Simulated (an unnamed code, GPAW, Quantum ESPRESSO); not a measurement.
# Angle-resolved view of monolayer VCl2O, part 5 of 9

How far below the vacuum do the levels of monolayer VCl2O lie, and where along the normal do they sit?

unnamed code, Quantum ESPRESSO 7.5 and GPAW 26.7.0; DFT, LDA+U, plane-wave PAW, default files, scalar-relativistic (the session's first sound run).

So far, ionisation potential, upper face (eV): step 3 (relaxing the atoms, LDA+U) 7.66; step 4 (layer-resolved bands, DOS and potential, LDA+U) 7.65; step 5 (with PBEsol, PBEsol+U) 7.55.

### 6. The same cell in Quantum ESPRESSO

This step: DFT, LDA+U, plane waves, ultrasoft GBRV pseudopotentials, scalar-relativistic (Quantum ESPRESSO 7.5).

The main run's cell is run in Quantum ESPRESSO, with other potentials, to see which digits hang on the program.

scf.in reads:

```
&control
  calculation = 'scf'
  prefix = 'pes'
  outdir = './tmp'
  pseudo_dir = './pp'
  tprnfor = .true.
/
&system
  ibrav = 0
  nat = 4
  ntyp = 3
  ecutwfc = 40.0
  ecutrho = 200.0
  occupations = 'smearing'
  nbnd = 25
  smearing = 'fd'
  degauss = 0.00147
  nspin = 2
  starting_magnetization(2) = 0.154
/
&electrons
  conv_thr = 2.4e-08
  mixing_beta = 0.3
  electron_maxstep = 120
  mixing_mode = 'local-TF'
/
ATOMIC_SPECIES
Cl 35.4500 cl_lda_v1.4.uspp.F.UPF
V 50.9415 v_lda_v1.4.uspp.F.UPF
O 15.9990 o_lda_v1.2.uspp.F.UPF
CELL_PARAMETERS angstrom
 3.608407177 -0.000000000 0.000000000
 -0.000000000 3.358241353 -0.000000000
 0.000000000 -0.000000000 18.309677196
ATOMIC_POSITIONS crystal
Cl 0.498354268 -0.000000000 0.588799937
V 0.436742943 0.500000000 0.500000000
O 0.981863270 0.500000000 0.500000000
Cl 0.498354268 0.000000000 0.411200063
K_POINTS automatic
8 8 1 0 0 0
HUBBARD (ortho-atomic)
U V-3d 3.25
```

On the command line:

```sh
> OMP_NUM_THREADS=1 mpirun -n 4 pw.x -nk 4 -in scf.in > scf.out
```

Output:

```text
Program PWSCF v.7.5 starts

     This program is part of the open-source Quantum ESPRESSO suite
     for quantum simulation of materials; please cite
         "P. Giannozzi et al., J. Phys.:Condens. Matter 21 395502 (2009);
         "P. Giannozzi et al., J. Phys.:Condens. Matter 29 465901 (2017);
         "P. Giannozzi et al., J. Chem. Phys. 152 154105 (2020);
          URL
     in publications or presentations arising from this work. More details at

     Parallel version (MPI & OpenMP), running on       4 processor cores
     Number of MPI processes:                 4
     Threads/MPI process:                     1

     MPI processes distributed on     1 nodes
     29494 MiB available memory on the printing compute node when the environment starts

     Current dimensions of program PWSCF are:
     Max number of different atomic species (ntypx) = 10
     Max number of k-points (npk) =  40000
     Max angular momentum in pseudopotentials (lmaxx) =  4
     Message from routine setup:
     using ibrav=0 with symmetry is DISCOURAGED, use correct ibrav instead

     K-points division:     npool     =       4
     Subspace diagonalization in iterative solution of the eigenvalue problem:
     a serial algorithm will be used

     G-vector sticks info
     --------------------
     sticks:   dense  smooth     PW     G-vecs:    dense   smooth      PW
     Sum         691     547    173                71469    51193    8653

     Using Slab Decomposition

     bravais-lattice index     =            0
     lattice parameter (alat)  =       6.8189  a.u.
     unit-cell volume          =    1497.2859 (a.u.)^3
     number of atoms/cell      =            4
     number of atomic types    =            3
     number of electrons       =        33.00
     number of Kohn-Sham states=           25
     kinetic-energy cutoff     =      40.0000  Ry
     charge density cutoff     =     200.0000  Ry
     scf convergence threshold =      2.4E-08
     mixing beta               =       0.3000
     number of iterations used =            8  local-TF  mixing
     Exchange-correlation= SLA  PZ   NOGX NOGC
                           (   1   1   0   0   0   0   0)
     Hubbard projectors: ortho-atomic
     Hubbard parameters of DFT+U (Dudarev formulation) in eV:
     U(V-3d) =  3.2500

     Internal variables: lda_plus_u =T, lda_plus_u_kind = 0

     Internal variables: orbital_resolved =F, hub_pot_fix =F, apply_U = F

     celldm(1)=   6.818901  celldm(2)=   0.000000  celldm(3)=   0.000000
     celldm(4)=   0.000000  celldm(5)=   0.000000  celldm(6)=   0.000000

     crystal axes: (cart. coord. in units of alat)
               a(1) = (   1.000000  -0.000000   0.000000 )
               a(2) = (  -0.000000   0.930671  -0.000000 )
               a(3) = (   0.000000  -0.000000   5.074172 )

     reciprocal axes: (cart. coord. in units 2 pi/alat)
               b(1) = (  1.000000  0.000000  0.000000 )
               b(2) = (  0.000000  1.074493  0.000000 )
               b(3) = (  0.000000  0.000000  0.197077 )

     PseudoPot. # 1 for Cl read from file:
     ./pp/cl_lda_v1.4.uspp.F.UPF
     Pseudo is Ultrasoft + core correction, Zval =  7.0
     Generated by new atomic code, or converted to UPF format
     Using radial grid of  909 points,  6 beta functions with:
                l(1) =   0
                l(2) =   0
                l(3) =   1
                l(4) =   1
                l(5) =   2
                l(6) =   2
     Q(r) pseudized with  8 coefficients,  rinner =    1.300   1.300   1.300
                                                       1.300   1.300

     PseudoPot. # 2 for V  read from file:
     ./pp/v_lda_v1.4.uspp.F.UPF
     Pseudo is Ultrasoft + core correction, Zval = 13.0
     Generated by new atomic code, or converted to UPF format
     Using radial grid of  853 points,  6 beta functions with:
                l(1) =   0
                l(2) =   0
                l(3) =   1
                l(4) =   1
                l(5) =   2
                l(6) =   2
     Q(r) pseudized with  8 coefficients,  rinner =    1.100   1.100   1.100
                                                       1.100   1.100

     PseudoPot. # 3 for O  read from file:
     ./pp/o_lda_v1.2.uspp.F.UPF
     Pseudo is Ultrasoft + core correction, Zval =  6.0
     Generated by new atomic code, or converted to UPF format
     Using radial grid of  737 points,  5 beta functions with:
                l(1) =   0
                l(2) =   0
                l(3) =   1
                l(4) =   1
                l(5) =   2
     Q(r) pseudized with  8 coefficients,  rinner =    0.900   0.900   0.900
                                                       0.900   0.900

     atomic species   valence    mass     pseudopotential
     Cl                7.00    35.45000     Cl( 1.00)
     V                13.00    50.94150     V ( 1.00)
     O                 6.00    15.99900     O ( 1.00)

     Starting magnetic structure
     atomic species   magnetization
     Cl              0.000
     V               0.154
     O               0.000

      4 Sym. Ops. (no inversion) found

   Cartesian axes

     site n.     atom                  positions (alat units)
         1        Cl     tau(   1) = (   0.4983543  -0.0000000   2.9876719  )
         2        V      tau(   2) = (   0.4367429   0.4653357   2.5370858  )
         3        O      tau(   3) = (   0.9818633   0.4653357   2.5370858  )
         4        Cl     tau(   4) = (   0.4983543   0.0000000   2.0864997  )

     number of k points=    25  Fermi-Dirac smearing, width (Ry)=  0.0015
                       cart. coord. in units 2pi/alat
        k(    1) = (   0.0000000   0.0000000   0.0000000), wk =   0.0156250
        k(    2) = (   0.0000000   0.1343116   0.0000000), wk =   0.0312500
        k(    3) = (   0.0000000   0.2686233   0.0000000), wk =   0.0312500
        k(    4) = (   0.0000000   0.4029349   0.0000000), wk =   0.0312500
        k(    5) = (   0.0000000  -0.5372466   0.0000000), wk =   0.0156250
        k(    6) = (   0.1250000   0.0000000   0.0000000), wk =   0.0312500
        k(    7) = (   0.1250000   0.1343116   0.0000000), wk =   0.0625000
        k(    8) = (   0.1250000   0.2686233   0.0000000), wk =   0.0625000
        k(    9) = (   0.1250000   0.4029349   0.0000000), wk =   0.0625000
        k(   10) = (   0.1250000  -0.5372466   0.0000000), wk =   0.0312500
        k(   11) = (   0.2500000   0.0000000   0.0000000), wk =   0.0312500
        k(   12) = (   0.2500000   0.1343116   0.0000000), wk =   0.0625000
[...]
eigenvectors (columns):
[...]
0.000  0.000 -0.000  1.000  0.000
      -0.489 -0.000  0.000 -0.000  0.873
       0.000 -0.000  1.000  0.000 -0.000
     occupation matrix ns (before diag.):
       0.133 -0.000  0.000 -0.113  0.000
      -0.000  0.222 -0.000  0.000  0.000
       0.000 -0.000  0.270  0.000  0.000
      -0.113  0.000  0.000  0.271 -0.000
       0.000  0.000  0.000 -0.000  0.225

     Number of occupied Hubbard levels =    3.4238

 ------ SPIN UP ------------

          k = 0.0000 0.0000 0.0000 (  6453 PWs)   bands (ev):

   -67.8645 -42.3492 -41.8992 -41.8750 -20.8585 -17.7773 -17.4373  -8.1231
    -6.3359  -6.3105  -6.0968  -5.8827  -5.1660  -4.7607  -4.7057  -4.5072
    -4.0128  -2.0021  -1.5473  -0.2550  -0.1736   3.0001   3.3459   3.8148
     4.8700

          k = 0.0000 0.1343 0.0000 (  6391 PWs)   bands (ev):

   -67.8639 -42.3486 -41.8977 -41.8836 -20.8273 -17.7239 -17.4104  -8.0016
    -6.6559  -6.4337  -6.0670  -6.0015  -5.2620  -5.0602  -4.5401  -4.1706
    -4.0900  -1.9531  -1.6123  -0.4668  -0.1110   3.2140   3.5829   4.0483
     5.1930

          k = 0.0000 0.2686 0.0000 (  6377 PWs)   bands (ev):

   -67.8624 -42.3471 -41.9041 -41.8943 -20.7518 -17.5881 -17.3452  -7.7487
    -7.1428  -7.0816  -6.0473  -6.0047  -5.5008  -4.9248  -4.5034  -4.3821
    -3.8522  -1.8005  -1.7559  -0.5839  -0.1298   3.7919   4.1628   4.6836
     5.7737

          k = 0.0000 0.4029 0.0000 (  6383 PWs)   bands (ev):

   -67.8612 -42.3457 -41.9243 -41.8909 -20.6763 -17.4408 -17.2798  -7.9470
    -7.4758  -7.3523  -6.0654  -5.9242  -5.3903  -4.9808  -4.7712  -4.2256
    -3.8837  -2.0032  -1.6287  -0.3012  -0.2586   4.5639   4.9368   5.6099
     6.1551

          k = 0.0000-0.5372 0.0000 (  6376 PWs)   bands (ev):

   -67.8608 -42.3451 -41.9325 -41.8895 -20.6451 -17.3759 -17.2526  -8.1937
    -7.5876  -7.3161  -6.0905  -5.7727  -5.4762  -5.0533  -4.6644  -4.1047
    -4.0518  -2.1519  -1.5543  -0.4027  -0.0232   5.0419   5.5139   5.7571
     6.3046

          k = 0.1250 0.0000 0.0000 (  6429 PWs)   bands (ev):

   -67.8645 -42.3576 -41.8986 -41.8745 -20.7195 -17.7650 -17.4086  -8.1017
[...]
5.0251

          k = 0.1250 0.1343 0.0000 (  6392 PWs)   bands (ev):

[...]
5.3834

          k = 0.1250 0.2686 0.0000 (  6385 PWs)   bands (ev):

[...]
5.9939

          k = 0.1250 0.4029 0.0000 (  6354 PWs)   bands (ev):

[...]
6.3914

          k = 0.1250-0.5372 0.0000 (  6360 PWs)   bands (ev):

[...]
6.6037

          k = 0.2500 0.0000 0.0000 (  6434 PWs)   bands (ev):

[...]
5.3648

          k = 0.2500 0.1343 0.0000 (  6419 PWs)   bands (ev):

[...]
5.8242

          k = 0.2500 0.2686 0.0000 (  6396 PWs)   bands (ev):

[...]
6.4387

          k = 0.2500 0.4029 0.0000 (  6369 PWs)   bands (ev):

[...]
6.4667

          k = 0.2500-0.5372 0.0000 (  6368 PWs)   bands (ev):

[...]
6.4769

          k = 0.3750 0.0000 0.0000 (  6396 PWs)   bands (ev):

[...]
5.6568

          k = 0.3750 0.1343 0.0000 (  6420 PWs)   bands (ev):

[...]
k = 0.3750 0.2686 0.0000 (  6409 PWs)   bands (ev):

[...]
k = 0.3750 0.4029 0.0000 (  6389 PWs)   bands (ev):

[...]
k = 0.3750-0.5372 0.0000 (  6386 PWs)   bands (ev):

[...]
k =-0.5000 0.0000 0.0000 (  6390 PWs)   bands (ev):

[...]
k =-0.5000 0.1343 0.0000 (  6406 PWs)   bands (ev):

[...]
k =-0.5000 0.2686 0.0000 (  6420 PWs)   bands (ev):

[...]
k =-0.5000 0.4029 0.0000 (  6406 PWs)   bands (ev):

[...]
k =-0.5000-0.5372 0.0000 (  6392 PWs)   bands (ev):

[...]
------ SPIN DOWN ----------

[...]
k = 0.0000-0.5372 0.0000 (  6376 PWs)   bands (ev):

[...]
k = 0.1250-0.5372 0.0000 (  6360 PWs)   bands (ev):

[...]
k = 0.2500 0.0000 0.0000 (  6434 PWs)   bands (ev):

[...]
k = 0.2500 0.1343 0.0000 (  6419 PWs)   bands (ev):

[...]
k = 0.2500 0.2686 0.0000 (  6396 PWs)   bands (ev):

[...]
k = 0.2500 0.4029 0.0000 (  6369 PWs)   bands (ev):

[...]
k = 0.2500-0.5372 0.0000 (  6368 PWs)   bands (ev):

[...]
k = 0.3750 0.0000 0.0000 (  6396 PWs)   bands (ev):

[...]
k = 0.3750 0.1343 0.0000 (  6420 PWs)   bands (ev):

[...]
k = 0.3750 0.2686 0.0000 (  6409 PWs)   bands (ev):

[...]
6.4644

          k = 0.3750 0.4029 0.0000 (  6389 PWs)   bands (ev):

[...]
7.0735

          k = 0.3750-0.5372 0.0000 (  6386 PWs)   bands (ev):

[...]
7.2680

          k =-0.5000 0.0000 0.0000 (  6390 PWs)   bands (ev):

[...]
6.0326

          k =-0.5000 0.1343 0.0000 (  6406 PWs)   bands (ev):

[...]
6.2315

          k =-0.5000 0.2686 0.0000 (  6420 PWs)   bands (ev):

[...]
-7.6989  -7.5839  -6.7662  -6.4684  -6.2612  -5.2252  -4.9392  -4.7100
    -0.0866   0.2635   0.6561   0.6736   2.6026   5.3593   5.6637   6.1634
     6.3197

          k =-0.5000 0.4029 0.0000 (  6406 PWs)   bands (ev):

   -66.7545 -41.7938 -40.6186 -40.5894 -19.7909 -17.2632 -17.1059  -9.2960
    -8.1461  -7.2728  -7.1842  -6.5399  -6.3280  -5.6359  -5.0840  -4.5123
     0.2059   0.5915   0.6089   0.6761   2.2775   4.9435   5.7150   6.3647
     6.8216

          k =-0.5000-0.5372 0.0000 (  6392 PWs)   bands (ev):

   -66.7539 -41.7931 -40.6278 -40.5878 -19.7719 -17.1714 -17.0840  -9.3049
    -8.3008  -7.4890  -7.1269  -6.4679  -6.1773  -5.8609  -5.3143  -4.3478
     0.2974   0.5801   0.6725   0.8128   2.0902   4.6038   5.6974   6.7043
     7.2388

     the Fermi energy is    -3.1538 ev

!    total energy              =    -244.04660674 Ry
     estimated scf accuracy    <          1.0E-08 Ry
     smearing contrib. (-TS)   =      -0.00000000 Ry
     internal energy E=F+TS    =    -244.04660674 Ry

     The total energy is F=E-TS. E is the sum of the following terms:
     one-electron contribution =   -1221.49573260 Ry
     hartree contribution      =     612.04327806 Ry
     xc contribution           =     -45.27189859 Ry
     ewald contribution        =     410.47232905 Ry
     Hubbard energy            =       0.20541734 Ry

     total magnetization       =     1.00 Bohr mag/cell
     absolute magnetization    =     1.39 Bohr mag/cell

     convergence has been achieved in  16 iterations

     negative rho (up, down):  1.573E-02 1.682E-02

     Forces acting on atoms (cartesian axes, Ry/au):

     atom    1 type  1   force =    -0.00012787    0.00000000    0.00294880
     atom    2 type  2   force =     0.00937884    0.00000000    0.00000000
     atom    3 type  3   force =    -0.00912310    0.00000000    0.00000000
     atom    4 type  1   force =    -0.00012787    0.00000000   -0.00294880

     Total force =     0.013734     Total SCF correction =     0.000181

     XML data file, charge density, pseudopotentials, collected wavefunctions

     Called by init_run:

     Called by electrons:

     Called by c_bands:

     Called by *egterg:

     Called by h_psi:

     General routines

     Parallel routines

     Hubbard U routines

=------------------------------------------------------------------------------=
   JOB DONE.
=------------------------------------------------------------------------------=
```

Hardware: 4 MPI ranks of AMD EPYC 9R14 (Zen 4), shared host.

This step gave:

| Property | Result |
| --- | --- |
| free energy | -3320.4232 eV |
| Fermi energy | -3.154 eV |
| absolute magnetization | 1.39 μB |
| site moments | -0.0196, 0.744, -0.1086, -0.0196 μB |
| gap on the k-mesh | 1.677 eV |

The cell carries a net spin moment of 1.00 μB and an absolute one of 1.39 μB.

### 7. Quantum ESPRESSO: planar potential

pp.x writes the bare plus Hartree potential and average.x takes its planar mean, whose flat part in the vacuum is the vacuum level.

pp.in reads:

```
&inputpp
  prefix = 'pes'
  outdir = './tmp'
  filplot = 'v.dat'
  plot_num = 11
/
```

average.in reads:

```
1
v.dat
1.0
400
3
3.779
```

On the command line:

```sh
> OMP_NUM_THREADS=1 pp.x -in pp.in > pp.out
> OMP_NUM_THREADS=1 average.x < average.in > average.out
```

Output:

```text
[banner, memory and clock lines left out]
Program POST-PROC v.7.5 starts

          URL

     ./tmp/pes.save/

     IMPORTANT: XC functional enforced from input :
     Exchange-correlation= PZ
                           (   1   1   0   0   0   0   0)
     Any further DFT definition will be discarded
     Please, verify this is what you really want

     G-vector sticks info

     Check: negative core charge=   -0.000001

     negative rho (up, down):  1.573E-02 1.682E-02

     Calling punch_plot, plot_num =  11
     Writing data to file  v.dat
     Message from routine chdens:
     namelist plot not found or invalid, exiting

Note: The following floating-point exceptions are signalling: IEEE_DENORMAL
```

This step gave:

```
ionisation potential, upper face                                    : 7.635 eV
upper vacuum level less the lowest empty level (Kohn–Sham affinity) : 5.958 eV
ionisation potential, lower face                                    : 7.635 eV
```

From the valence-band maximum. Planar mean, electrostatic potential against z:

| z (Å) | planar mean, electrostatic potential (eV) |
| --- | --- |
| 0.0 | 7.64 |
| 0.5 | 7.64 |
| 1.0 | 7.64 |
| 1.5 | 7.63 |
| 2.0 | 7.63 |
| 2.5 | 7.63 |
| 3.0 | 7.63 |
| 3.5 | 7.64 |
| 4.0 | 7.63 |
| 4.5 | 7.63 |
| 5.0 | 7.63 |
| 5.5 | 7.60 |
| 6.0 | 7.44 |
| 6.5 | 6.53 |
| 7.0 | 1.61 |
| 7.5 | -7.81 |
| 8.0 | -1.32 |
| 8.5 | -1.03 |
| 9.0 | -12.9 |
| 9.5 | -8.34 |
| 10.0 | 0.798 |
| 10.5 | -4.95 |
| 11.0 | -5.40 |
| 11.5 | 4.45 |
| 12.0 | 7.07 |
| 12.5 | 7.54 |
| 13.0 | 7.62 |
| 13.5 | 7.63 |
| 14.0 | 7.63 |
| 14.5 | 7.64 |
| 15.0 | 7.64 |
| 15.5 | 7.64 |
| 16.0 | 7.64 |
| 16.5 | 7.63 |
| 17.0 | 7.63 |
| 17.5 | 7.63 |
| 18.0 | 7.63 |

[end of part 5 of 9]

[Logs are printed without paths, hosts, clocks, repeated set-up lines and the standing remarks that a program may print on its own settings, such as how far it seeks lower states.]

[Hosts, paths, dates, database ids (printed as entryN), source tags and the programs' standing remarks are cut or masked in the printed files.]

[Maps of the electrostatic potential energy from the unnamed code leave out the sawtooth potential of an applied field or a dipole correction, so their vacuum need not be flat; work functions include it.]
